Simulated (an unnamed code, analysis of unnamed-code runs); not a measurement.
**V_Li-O_Cl (+1) in a 54-atom cell of LiCl (Fm-3m)**

One charge state (+1) of a complex in LiCl (Fm-3m), run in a cell of 54 host atoms with 1 site emptied and 1 O put on a site of the host.

Program: the unnamed code. Level of theory: plane-wave PAW DFT, PBE; relaxation and single points of a defect supercell at fixed charge in a uniform background. Results are calculated unless marked as measured.

## Step 1: Starting point

The cell holds 53 atoms: 26 Li, 26 Cl and 1 O. Cell: a = 10.923 Å, b = 10.923 Å, c = 10.923 Å, α = 60.0°, β = 60.0°, γ = 60.0°. It derives from LiCl (space group Fm-3m). Nearest the centre at fractional (0.583, 0.583, 0.417): O28 at 1.29 Å, Cl32 at 2.88 Å, Cl44 at 2.88 Å, Li35 at 2.88 Å, Li47 at 2.88 Å, Cl34 at 2.88 Å, Cl46 at 2.88 Å, Li45 at 2.88 Å. The cell carries charge +1.

As a file:

```xyz
53
Lattice="0.0000 7.7238 7.7238 7.7238 0.0000 7.7238 7.7238 7.7238 0.0000" Properties=species:S:1:pos:R:3 pbc="T T T"
Li    0.0000    0.0000    0.0000
Cl    2.5746    2.5746    2.5746
Li    2.5746    2.5746    0.0000
Cl    5.1492    5.1492    2.5746
Li    5.1492    5.1492    0.0000
Cl    7.7238    7.7238    2.5746
Li    2.5746    0.0000    2.5746
Cl    5.1492    2.5746    5.1492
Li    5.1492    2.5746    2.5746
Cl    7.7238    5.1492    5.1492
Li    7.7238    5.1492    2.5746
Cl   10.2984    7.7238    5.1492
Li    5.1492    0.0000    5.1492
Cl    7.7238    2.5746    7.7238
Li    7.7238    2.5746    5.1492
Cl   10.2984    5.1492    7.7238
Li   10.2984    5.1492    5.1492
Cl   12.8730    7.7238    7.7238
Li    0.0000    2.5746    2.5746
Cl    2.5746    5.1492    5.1492
Li    2.5746    5.1492    2.5746
Cl    5.1492    7.7238    5.1492
Li    5.1492    7.7238    2.5746
Cl    7.7238   10.2984    5.1492
Li    2.5746    2.5746    5.1492
Cl    5.1492    5.1492    7.7238
Li    5.1492    5.1492    5.1492
O     7.7238    7.7238    7.7238
Li    7.7238    7.7238    5.1492
Cl   10.2984   10.2984    7.7238
Li    5.1492    2.5746    7.7238
Cl    7.7238    5.1492   10.2984
Li    7.7238    5.1492    7.7238
Cl   10.2984    7.7238   10.2984
Li   10.2984    7.7238    7.7238
Cl   12.8730   10.2984   10.2984
Li    0.0000    5.1492    5.1492
Cl    2.5746    7.7238    7.7238
Li    2.5746    7.7238    5.1492
Cl    5.1492   10.2984    7.7238
Li    5.1492   10.2984    5.1492
Cl    7.7238   12.8730    7.7238
Li    2.5746    5.1492    7.7238
Cl    5.1492    7.7238   10.2984
Li    5.1492    7.7238    7.7238
Cl    7.7238   10.2984   10.2984
Li    7.7238   10.2984    7.7238
Cl   10.2984   12.8730   10.2984
Li    5.1492    5.1492   10.2984
Cl    7.7238    7.7238   12.8730
Cl   10.2984   10.2984   12.8730
Li   10.2984   10.2984   10.2984
Cl   12.8730   12.8730   12.8730
```

Screening for the image-charge correction: ε∞ = 3.15, ε0 = 9.35, computed on the host (DFPT, PBEsol, on the LDA cell), and a cell off the functional's own equilibrium shifts the ionic part.

The cell's shortest repeat is 10.9 Å.

Spin is on, and the cell's moment is fixed at 1 μB.

## Step 2: Relaxing the atoms, PBE

Each atom starts 0.05 Å or so off its site in a random direction: a symmetric start keeps its symmetry, and would miss off-centre moves and Jahn–Teller distortions. Forces are taken at the zone centre alone. The cell holds 1 electron fewer than the neutral one, with a uniform background that keeps it neutral on the whole. The electron count is odd, so at least one spin is unpaired; this run locks the moment at 1 μB.

qp1_M1.relax_smeared/input.yaml

```yaml
crystal:
  lattice:
    - [0.0, 2.57460719, 2.57460719]
    - [2.57460719, 0.0, 2.57460719]
    - [2.57460719, 2.57460719, 0.0]
  atoms:
    - { symbol: Li, position: [0.0, 0.0, 0.0] }
    - { symbol: Cl, position: [0.5, 0.5, 0.5] }
  supercell: [3, 3, 3]
  defects: [{ vacancy: 50 }, { substitution: { at: 27, symbol: O } }]
total_charge: 1
basis:
  ecutwfc: 420
  xc_grid: 2
hamiltonian:
  xc: pbe
  pseudopotentials: { kind: paw, paw: { folder: soft_1 } }
kpoints:
  mp_grid: { grid: [1, 1, 1] }
magnetization:
  spin_polarized: true
  initial_magnetization: 1
  spin_locking: { lock_magnetization: hard }
scf:
  occupations: { method: fermi_dirac, width: 0.01 }
  max_iter: 60
output:
  forces: true
  charged_corrections:
    epsilon: 3.15
    static_epsilon: 9.35
    defect_position: [0.583333, 0.583333, 0.416667]
relax:
  f_tol: 0.01
  max_steps: 80
  random_displacement: { amplitude: 0.05, seed: 6706 }
checkpoint:
  write: "../qp1_M1.relax_smeared.run"
  compress: false
  write_wavefunctions: true
  write_every: 100000
```

Launch:

```
$ dft run input.yaml --threads 4 --pin off --max-ram 7536MiB --backend cpu --events-out ev --progress --plain --runs-dir out
```

Numbers of over 12 decimals in the logs are rounded to 6 here.

The log of the run:

```text
[... repeated set-up lines and file paths are left out, and long positions are rounded to six places ...]
Engine: dft, aarch64-unknown-linux-gnu
Pseudopotentials: kind: paw
Pseudopotential: Li, paw, valence charge 3, recommended cutoff 420 eV (normal), soft_1/Li.paw
Pseudopotential: Cl, paw, valence charge 7, recommended cutoff 420 eV (normal), soft_1/Cl.paw
Pseudopotential: O, paw, valence charge 6, recommended cutoff 420 eV (normal), soft_1/O.paw
Functional definition: PBE
  parameter kappa = 0.804
  parameter beta = 0.066725
  exchange = pbe_x(kappa = kappa, mu = beta*pi^2/3)
  correlation = pbe_c(beta = beta)
Crystal: 53 atoms, lattice volume = 921.567 Å³
Basis set: ecut = 420 eV, 18053 PW (Γ), exchange–correlation on 150×150×150 points (8 copies of the dense FFT grid, shifted against one another)
Bands: 186, of which v1, the nominal top of the filled ones, is band 133 counted from 1 (132 counted from 0)
Symmetry: 1 space group operations
k-points: 1
Non-local potential: Li, projectors of the file, l = 0: 3, l = 1: 2, l = 2: 1
Non-local potential: Cl, projectors of the file, l = 0: 2, l = 1: 2, l = 2: 1
Non-local potential: O, projectors of the file, l = 0: 2, l = 1: 2, l = 2: 1
PAW form: soft (Blöchl's): semilocal exchange-correlation on the pseudo side does not see the compensation charge
PAW one-centre angular grid: Li, 110 points (default); XC on 96 Gauss nodes
PAW one-centre angular grid: Cl, 110 points (default); XC on 64 Gauss nodes
PAW one-centre angular grid: O, 110 points (default); XC on 64 Gauss nodes
Initial density: superposition of atomic densities (chi_scale 0.1, normalization cell, long waves kept (reshape's long-wave potential 0.21 eV rms))
Starting moments: Σ|m| = 1 μB on 53 of 53 sites
Initial wavefunctions: pseudopotential atomic-orbital guess
Functional: x = pbe(κ = 0.804, μ = 0.219515), c = pbe(β = 0.066725)
SCF iter   1: F=—  HF=-34046.574204 eV  |F-HF|=—  |Δ(HF+E_count)|=         —  Δρ=3.15e-2 (↑2.11e-2 ↓3.15e-2)  dr2=3.35e1  dr2_m=6.88e-1  M=1.000 μB ∫|m|=1.019 μB  β_m=0.30  ethr=3.10e-3  ⟨swp⟩=7.0  Hψ=1710  notcnv=0  defer=68
preconditioner: auto → Kerker (q_TF=auto, 2.217 Å⁻¹)  [metal: Δε(μ)=0.007 eV  Ē_g=12.534 eV  σ=0.010 eV  W_gap=0.18  n_scr=168 (ndim 8)  ℏωp=17.9 eV  f_vac=0.001  D(μ)=48.36/eV (n_scr^D=458)]
spin=Collinear: Kerker preconditioning applied to the charge; magnetization (m = ρ↑ − ρ↓) channel mixes plain (no charge-response kernel on spin).
SCF iter   2: F=—  HF=-34047.090848 eV  |F-HF|=—  |Δ(HF+E_count)|=   5.17e-1  Δρ=2.75e-2 (↑2.20e-2 ↓2.75e-2)  dr2=3.06e1  dr2_m=1.11e-1  M=1.000 μB ∫|m|=1.039 μB  β_m=0.25  ethr=3.10e-3  ⟨swp⟩=2.0  Hψ=662  notcnv=0  defer=86
SCF iter   3: F=—  HF=-34045.550765 eV  |F-HF|=—  |Δ(HF+E_count)|=    1.54e0  Δρ=2.64e-2 (↑1.48e-2 ↓2.64e-2)  dr2=1.94e1  dr2_m=1.48e0  M=1.000 μB ∫|m|=1.643 μB  β_m=0.15  ethr=3.10e-3  ⟨swp⟩=2.0  Hψ=654  notcnv=0  defer=86
SCF iter   4: F=—  HF=-34045.108948 eV  |F-HF|=—  |Δ(HF+E_count)|=   4.42e-1  Δρ=1.53e-2 (↑1.00e-2 ↓1.53e-2)  dr2=6.88e0  dr2_m=5.49e-1  M=1.000 μB ∫|m|=1.685 μB  β_m=0.27  ethr=3.10e-3  ⟨swp⟩=2.0  Hψ=402  notcnv=0  defer=86
SCF iter   5: F=—  HF=-34045.393301 eV  |F-HF|=—  |Δ(HF+E_count)|=   2.84e-1  Δρ=2.27e-2 (↑1.47e-2 ↓2.27e-2)  dr2=2.27e1  dr2_m=6.53e-1  M=1.000 μB ∫|m|=1.175 μB  β_m=0.37  ethr=2.59e-3  ⟨swp⟩=3.0  Hψ=558  notcnv=0  defer=86  recentre
SCF iter   6: F=—  HF=-34045.298091 eV  |F-HF|=—  |Δ(HF+E_count)|=   9.52e-2  Δρ=9.88e-3 (↑9.29e-3 ↓9.88e-3)  dr2=5.90e0  dr2_m=1.63e-1  M=1.000 μB ∫|m|=1.769 μB  β_m=0.30  ethr=2.59e-3  ⟨swp⟩=2.0  Hψ=298  notcnv=0  defer=86
SCF iter   7: F=—  HF=-34045.113469 eV  |F-HF|=—  |Δ(HF+E_count)|=   1.85e-1  Δρ=1.41e-2 (↑4.78e-3 ↓1.41e-2)  dr2=2.08e0  dr2_m=5.14e-1  M=1.000 μB ∫|m|=2.152 μB  β_m=0.65  ethr=2.23e-3  ⟨swp⟩=2.0  Hψ=447  notcnv=0  defer=86
SCF iter   8: F=—  HF=-34045.162092 eV  |F-HF|=—  |Δ(HF+E_count)|=   4.86e-2  Δρ=1.30e-2 (↑5.72e-3 ↓1.30e-2)  dr2=1.96e0  dr2_m=4.77e-1  M=1.000 μB ∫|m|=2.398 μB  β_m=0.83  ethr=7.84e-4  ⟨swp⟩=1.5  Hψ=287  notcnv=0  defer=86
SCF iter   9: F=—  HF=-34045.664956 eV  |F-HF|=—  |Δ(HF+E_count)|=   5.03e-1  Δρ=1.78e-2 (↑3.32e-3 ↓1.78e-2)  dr2=7.37e0  dr2_m=6.63e-1  M=1.000 μB ∫|m|=2.843 μB  β_m=0.11  ethr=7.39e-4  ⟨swp⟩=3.0  Hψ=509  notcnv=0  defer=86  recentre
SCF iter  10: F=—  HF=-34045.170479 eV  |F-HF|=—  |Δ(HF+E_count)|=   4.94e-1  Δρ=8.11e-3 (↑5.08e-3 ↓8.11e-3)  dr2=1.01e0  dr2_m=1.82e-1  M=1.000 μB ∫|m|=2.372 μB  β_m=0.26  ethr=7.39e-4  ⟨swp⟩=2.5  Hψ=393  notcnv=0  defer=86
SCF iter  11: F=—  HF=-34045.170731 eV  |F-HF|=—  |Δ(HF+E_count)|=   2.52e-4  Δρ=6.41e-3 (↑2.41e-3 ↓6.41e-3)  dr2=7.63e-1  dr2_m=8.57e-2  M=1.000 μB ∫|m|=2.651 μB  β_m=0.39  ethr=3.83e-4  ⟨swp⟩=2.5  Hψ=594  notcnv=0  defer=86
SCF iter  12: F=—  HF=-34045.142624 eV  |F-HF|=—  |Δ(HF+E_count)|=   2.81e-2  Δρ=4.09e-3 (↑1.58e-3 ↓4.09e-3)  dr2=4.21e-1  dr2_m=2.73e-2  M=1.000 μB ∫|m|=2.643 μB  β_m=0.35  ethr=2.88e-4  ⟨swp⟩=2.0  Hψ=371  notcnv=0  defer=90
SCF iter  13: F=—  HF=-34045.141483 eV  |F-HF|=—  |Δ(HF+E_count)|=   1.14e-3  Δρ=5.91e-3 (↑9.23e-4 ↓5.91e-3)  dr2=7.69e-1  dr2_m=7.17e-2  M=1.000 μB ∫|m|=2.344 μB  β_m=0.41  ethr=1.59e-4  ⟨swp⟩=1.5  Hψ=285  notcnv=0  defer=90
SCF iter  14: F=—  HF=-34045.121922 eV  |F-HF|=—  |Δ(HF+E_count)|=   1.96e-2  Δρ=1.74e-3 (↑6.97e-4 ↓1.74e-3)  dr2=6.41e-2  dr2_m=6.48e-3  M=1.000 μB ∫|m|=2.444 μB  β_m=0.40  ethr=1.59e-4  ⟨swp⟩=1.5  Hψ=354  notcnv=0  defer=90
SCF iter  15: F=—  HF=-34045.120029 eV  |F-HF|=—  |Δ(HF+E_count)|=   1.89e-3  Δρ=1.04e-3 (↑6.95e-4 ↓1.04e-3)  dr2=1.20e-2  dr2_m=4.27e-3  M=1.000 μB ∫|m|=2.477 μB  β_m=0.41  ethr=2.42e-5  ⟨swp⟩=2.5  Hψ=405  notcnv=0  defer=90
SCF iter  16: F=—  HF=-34045.121270 eV  |F-HF|=—  |Δ(HF+E_count)|=   1.24e-3  Δρ=8.09e-4 (↑2.53e-4 ↓8.09e-4)  dr2=8.10e-3  dr2_m=1.96e-3  M=1.000 μB ∫|m|=2.497 μB  β_m=0.49  ethr=4.54e-6  ⟨swp⟩=2.0  Hψ=512  notcnv=0  defer=90
SCF iter  17: F=—  HF=-34045.121620 eV  |F-HF|=—  |Δ(HF+E_count)|=   3.50e-4  Δρ=3.02e-4 (↑1.39e-4 ↓3.02e-4)  dr2=1.46e-3  dr2_m=2.48e-4  M=1.000 μB ∫|m|=2.484 μB  β_m=0.60  ethr=3.06e-6  ⟨swp⟩=1.5  Hψ=390  notcnv=0  defer=90
SCF iter  18: F=—  HF=-34045.121956 eV  |F-HF|=—  |Δ(HF+E_count)|=   3.37e-4  Δρ=7.27e-4 (↑9.00e-5 ↓7.27e-4)  dr2=1.14e-2  dr2_m=1.14e-3  M=1.000 μB ∫|m|=2.511 μB  β_m=0.44  ethr=5.53e-7  ⟨swp⟩=2.0  Hψ=543  notcnv=0  defer=90  recentre
SCF iter  19: F=—  HF=-34045.121732 eV  |F-HF|=—  |Δ(HF+E_count)|=   2.25e-4  Δρ=3.89e-4 (↑7.97e-5 ↓3.89e-4)  dr2=2.66e-3  dr2_m=3.30e-4  M=1.000 μB ∫|m|=2.481 μB  β_m=0.35  ethr=5.53e-7  ⟨swp⟩=2.0  Hψ=361  notcnv=0  defer=90
[...]
SCF iter   1: F=—  HF=-34045.734730 eV  |F-HF|=—  |Δ(HF+E_count)|=         —  Δρ=9.08e-4 (↑1.82e-4 ↓9.08e-4)  dr2=2.18e-2  dr2_m=1.69e-3  M=1.000 μB ∫|m|=2.936 μB  β_m=0.30  ethr=1.33e-5  ⟨swp⟩=6.0  Hψ=931  notcnv=0  defer=89
SCF iter   2: F=—  HF=-34045.733978 eV  |F-HF|=—  |Δ(HF+E_count)|=   7.52e-4  Δρ=2.46e-4 (↑1.46e-4 ↓2.46e-4)  dr2=1.81e-3  dr2_m=8.26e-5  M=1.000 μB ∫|m|=2.931 μB  β_m=0.31  ethr=8.24e-6  ⟨swp⟩=1.0  Hψ=428  notcnv=0  defer=89
SCF iter   3: F=—  HF=-34045.733997 eV  |F-HF|=—  |Δ(HF+E_count)|=   1.91e-5  Δρ=1.34e-4 (↑1.07e-4 ↓1.34e-4)  dr2=9.43e-4  dr2_m=1.29e-5  M=1.000 μB ∫|m|=2.931 μB  β_m=0.39  ethr=6.83e-7  ⟨swp⟩=1.0  Hψ=283  notcnv=0  defer=89
SCF iter   4: F=—  HF=-34045.734008 eV  |F-HF|=—  |Δ(HF+E_count)|=   1.10e-5  Δρ=1.00e-4 (↑6.32e-5 ↓1.00e-4)  dr2=4.08e-4  dr2_m=1.28e-5  M=1.000 μB ∫|m|=2.930 μB  β_m=0.49  ethr=3.56e-7  ⟨swp⟩=1.0  Hψ=283  notcnv=0  defer=89
SCF iter   5: F=—  HF=-34045.733990 eV  |F-HF|=—  |Δ(HF+E_count)|=   1.85e-5  Δρ=4.67e-5 (↑2.33e-5 ↓4.67e-5)  dr2=5.81e-5  dr2_m=4.78e-6  M=1.000 μB ∫|m|=2.930 μB  β_m=0.72  ethr=1.54e-7  ⟨swp⟩=2.0  Hψ=433  notcnv=0  defer=89
SCF iter   6: F=—  HF=-34045.733817 eV  |F-HF|=—  |Δ(HF+E_count)|=   1.72e-4  Δρ=2.74e-5 (↑1.13e-5 ↓2.74e-5)  dr2=2.46e-5  dr2_m=1.49e-6  M=1.000 μB ∫|m|=2.930 μB  β_m=0.78  ethr=2.19e-8  ⟨swp⟩=1.5  Hψ=386  notcnv=0  defer=89
SCF iter   7: F=—  HF=-34045.733819 eV  |F-HF|=—  |Δ(HF+E_count)|=   1.52e-6  Δρ=2.85e-5 (↑5.06e-6 ↓2.85e-5)  dr2=2.54e-5  dr2_m=1.61e-6  M=1.000 μB ∫|m|=2.930 μB  β_m=0.63  ethr=9.28e-9  ⟨swp⟩=2.5  Hψ=507  notcnv=0  defer=89
SCF iter   8: F=—  HF=-34045.733818 eV  |F-HF|=—  |Δ(HF+E_count)|=   8.35e-7  Δρ=1.05e-5 (↑4.27e-6 ↓1.05e-5)  dr2=4.68e-6  dr2_m=2.16e-7  M=1.000 μB ∫|m|=2.930 μB  β_m=0.67  ethr=9.28e-9  ⟨swp⟩=1.0  Hψ=283  notcnv=0  defer=89
SCF iter   9: F=—  HF=-34045.733818 eV  |F-HF|=—  |Δ(HF+E_count)|=   7.34e-8  Δρ=1.05e-5 (↑2.04e-6 ↓1.05e-5)  dr2=3.11e-6  dr2_m=2.42e-7  M=1.000 μB ∫|m|=2.930 μB  β_m=0.78  ethr=1.76e-9  ⟨swp⟩=1.0  Hψ=283  notcnv=0  defer=89
SCF iter  10: F=—  HF=-34045.733818 eV  |F-HF|=—  |Δ(HF+E_count)|=   3.34e-8  Δρ=5.99e-6 (↑1.38e-6 ↓5.99e-6)  dr2=1.34e-6  dr2_m=6.02e-8  M=1.000 μB ∫|m|=2.929 μB  β_m=0.89  ethr=1.18e-9  ⟨swp⟩=1.0  Hψ=283  notcnv=0  defer=89
SCF iter  11: F=—  HF=-34045.733818 eV  |F-HF|=—  |Δ(HF+E_count)|=   6.60e-9  Δρ=5.84e-6 (↑7.13e-7 ↓5.84e-6)  dr2=8.20e-7  dr2_m=7.14e-8  M=1.000 μB ∫|m|=2.929 μB  β_m=0.74  ethr=5.07e-10  ⟨swp⟩=1.5  Hψ=381  notcnv=0  defer=89
SCF iter  12: F=—  HF=-34045.733818 eV  |F-HF|=—  |Δ(HF+E_count)|=   2.88e-8  Δρ=2.58e-6 (↑4.26e-7 ↓2.58e-6)  dr2=2.21e-7  dr2_m=1.37e-8  M=1.000 μB ∫|m|=2.929 μB  β_m=0.87  ethr=3.09e-10  ⟨swp⟩=1.0  Hψ=283  notcnv=0  defer=89
SCF iter  13: F=-34045.733818 eV  HF=-34045.733818 eV  |F-HF|=1.00e-8  |Δ(HF+E_count)|=   7.96e-9  Δρ=7.22e-7 (↑2.18e-7 ↓7.22e-7)  dr2=1.46e-8  dr2_m=1.01e-9  M=1.000 μB ∫|m|=2.929 μB  ethr=3.77e-11  ⟨swp⟩=3.0  Hψ=830  notcnv=0
SCF 8 converged in 13 iterations: F = -34045.733818 eV  dr2 = 1.46e-8
relax step   8: F+E_penalty+E_count = -34045.73381801 eV  Δ(F+E_penalty+E_count) = -4.980e-4 eV  max|allowed force component| = 4.115e-3 eV/Å  Δτ_max = 0.0119 Å  (13 SCF iters, accepted)
NSCF: frozen V_eff on 1 k-points
the band table was solved once a step of the walk had ended and its energy, with any forces and stress, was formed, with the checks that follow a solve (2149 applications of the Hamiltonian). They found nothing against the state; [...]
SCF converged after 13 iterations
Stability checked in part: among states of this total moment the steps that led to this state did not find it unstable. No probe was made; neither looks for a lower state of another moment (fixed_total_moment; see scf.lower_state_search)
Magnetization: 1.0000 μB (133.0000 up, 132.0000 down)
Absolute magnetization: 2.9289 μB (∫|ρ↑−ρ↓|, with the PAW one-centre terms)
Spin contamination: 0.7767 ħ² per cell (⟨S²⟩ above its minimum at these occupations)
Per-site moments (μB) at R_I (Å): [(0.00343767, 1.035432), (0.047142, 1.056648), (0.000549744, 1.056648), [... 50 left out ...]
Free energy (F): -34045.733818 eV
Harris-Foulkes:  -34045.733818 eV  (|F-HF|=1.00e-8)
Internal energy: -34045.714630 eV  (E = F + TS)
E sigma→0 (E₀):  -34045.724224 eV
Entropy (-TS):   -0.019188 eV (-0.362 meV/atom)
Fermi energy:    1.401154 (↑ 1.867765, ↓ 1.401095) eV
--- Per-component energies (eV) ---
  E_band       = -2795.626631
  E_kinetic    = 4567.773946
  E_local      = -9198.252941  (includes V_loc(G=0)·N_el)
  E_nonlocal   = 350.765889
  E_hartree    = 2745.164254
  E_xc         = -3106.600459
  E_vxc        = -3430.719298  (∫ρ·V_xc dr)
  E_paw        = -17927.055808  (= ΣΔE_a)
  E_vpaw       = -575.532607  (= ΣTr[D̂ρ^β])
  E_aug_tail   = 0.009995  (compensation charges beyond the density's cutoff)
  E_ewald      = -11477.519506
  E_smearing   = -0.019188  (= −TS)
  E_closure    = -0.000000  (closes the sum)
  E_deformation_potential = 10.921678  (in the stress; not in F)
  Σ components = -34045.733818   (vs F -34045.733818, Δ=0.00e0)
--- Forces (eV/Å), atoms counted from 1 ---
  atom   1  Li    -0.00143370    -0.00192300     0.00198973
  atom   2  Cl    -0.00229921    -0.00207008     0.00052719
  [... 25 atoms left out ...]
  atom  28  O      0.00083043     0.00068374     0.00043981
  [... 3 atoms left out ...]
  atom  32  Cl    -0.00011920     0.00001751     0.00073734
  atom  33  Li     0.00049536     0.00060956     0.00023432
  atom  34  Cl    -0.00045825     0.00090341     0.00078592
  atom  35  Li     0.00186778    -0.00045597     0.00077867
  [... 8 atoms left out ...]
  atom  44  Cl     0.00014630     0.00039942     0.00153991
  atom  45  Li    -0.00089198     0.00028243    -0.00017411
  atom  46  Cl     0.00043673     0.00014720     0.00077241
  atom  47  Li    -0.00026534     0.00099636     0.00095817
  [... 4 atoms left out ...]
  atom  52  Li     0.00049692     0.00037039    -0.00042673
  [... 1 atom left out ...]
  max |Σ_I F_I| component: 1.81e-5 eV/Å
--- Charged-cell corrections in eV (Makov–Payne, q = +1.000 e, ε = 9.350) ---
  F (periodic)     = -34045.733818  (uncorrected; the corrections below are reported, never added to it)
  E_corr1          = +0.228546  (monopole, q²α_M/2εL)
  F Makov-Payne    = -34045.505272  (F + E_corr1; no measured alignment; for a localised charge, not one spread in a band: unchecked)
  no potential alignment in this run, which stands beside a crystal: run the host's input off dft write-host-input, and read the two finished runs by dft place-levels (neither reads a slab, a wire or a sheet, whose cell leaves a vacuum)
--- Band table (eV) ---
  k-point 0 ↑: bands = ["-42.2217", "-42.2212", "-42.2211", "-42.2208", [... 178 left out ...] "11.5004", "11.5752", "11.6710", "11.6828"]
  k-point 0 ↓: bands = ["-42.2221", "-42.2216", "-42.2215", "-42.2212", [... 178 left out ...] "11.5113", "11.5969", "11.6647", "11.7093"]
--- Relaxed structure (8 steps of the walk, 8 accepted, 0 SCFs on fresh bases) ---
  F+E_penalty+E_count = -34045.73381801 eV   max|allowed force component| = 4.115e-3 eV/Å
  atoms:
    - { symbol: Li, position: [0.000950, -0.000175, 0.000106] }
    - { symbol: Cl, position: [0.167114, 0.166275, 0.166359] }
    [... 25 atoms left out ...]
    - { symbol: O, position: [0.498847, 0.498086, 0.501067] }
    [... 3 atoms left out ...]
    - { symbol: Cl, position: [0.496197, 0.836613, 0.162659] }
    - { symbol: Li, position: [0.371617, 0.635562, 0.363535] }
    - { symbol: Cl, position: [0.495938, 0.836573, 0.504117] }
    - { symbol: Li, position: [0.371641, 0.635370, 0.628283] }
    [... 8 atoms left out ...]
    - { symbol: Cl, position: [0.837472, 0.495299, 0.162605] }
    - { symbol: Li, position: [0.636285, 0.370954, 0.363596] }
    - { symbol: Cl, position: [0.837359, 0.495205, 0.504049] }
    - { symbol: Li, position: [0.636153, 0.370770, 0.628378] }
    [... 4 atoms left out ...]
    - { symbol: Li, position: [0.666641, 0.665843, 0.661968] }
    [... 1 atom left out ...]
```

The job ended after 2.1 min (4 threads of Arm Neoverse V1, shared host; peak memory 1.3 GiB; 8.1 min of CPU time).

The steps of the relaxation:

| step | energy less that of the first step (eV) | largest force component (eV/Å) |
| --- | --- | --- |
| 1 | 0.0000 | 0.2323 |
| 2 | -0.1811 | 0.1801 |
| 3 | -0.2499 | 0.2133 |
| 4 | -0.4094 | 0.2569 |
| 5 | -0.5460 | 0.2317 |
| 6 | -0.6079 | 0.0630 |
| 7 | -0.6115 | 0.0225 |
| 8 | -0.6120 | 0.0041 |

The atoms that moved most (Å, from the sites as typed, ahead of the random displacement, the mean shift of all atoms taken out):

| atom | dx | dy | dz | length |
| --- | --- | --- | --- | --- |
| Li35 | -0.533 | -0.002 | 0.054 | 0.536 |
| Li47 | -0.001 | -0.533 | 0.054 | 0.536 |
| Li45 | 0.530 | -0.002 | 0.056 | 0.533 |
| Li33 | -0.002 | 0.528 | 0.056 | 0.531 |
| Li29 | 0.000 | 0.000 | -0.247 | 0.247 |
| Cl12 | -0.068 | 0.000 | 0.039 | 0.078 |
| Cl24 | 0.000 | -0.067 | 0.039 | 0.077 |
| Cl22 | 0.067 | 0.000 | 0.037 | 0.076 |

The largest force component ends at 0.0041 eV/Å, within the tolerance of 0.01 eV/Å. The energy fell by 0.61 eV, counted from the randomly displaced start.

Neighbours of the ideal centre at the end:

| atom | distance (Å) |
| --- | --- |
| O28 | 1.311 |
| Li35 | 2.381 |
| Li47 | 2.387 |
| Li33 | 2.388 |
| Li45 | 2.392 |
| Cl34 | 2.927 |
| Cl32 | 2.931 |
| Cl46 | 2.932 |
| Cl44 | 2.937 |

[end of part 1 of 2]

[Logs are printed without paths, hosts, clocks, repeated set-up lines and the standing remarks that a program may print on its own settings, such as how far it seeks lower states.]

[Hosts, paths, dates, database ids (printed as entryN), source tags and the programs' standing remarks are cut or masked in the printed files.]

[A defect's name tells the site on which it was built; relaxed atoms can leave that site.]

[For some hosts the program warned that the k-mesh of the response run may be too coarse for force constants and the static dielectric constant; such warnings are not shown here.]
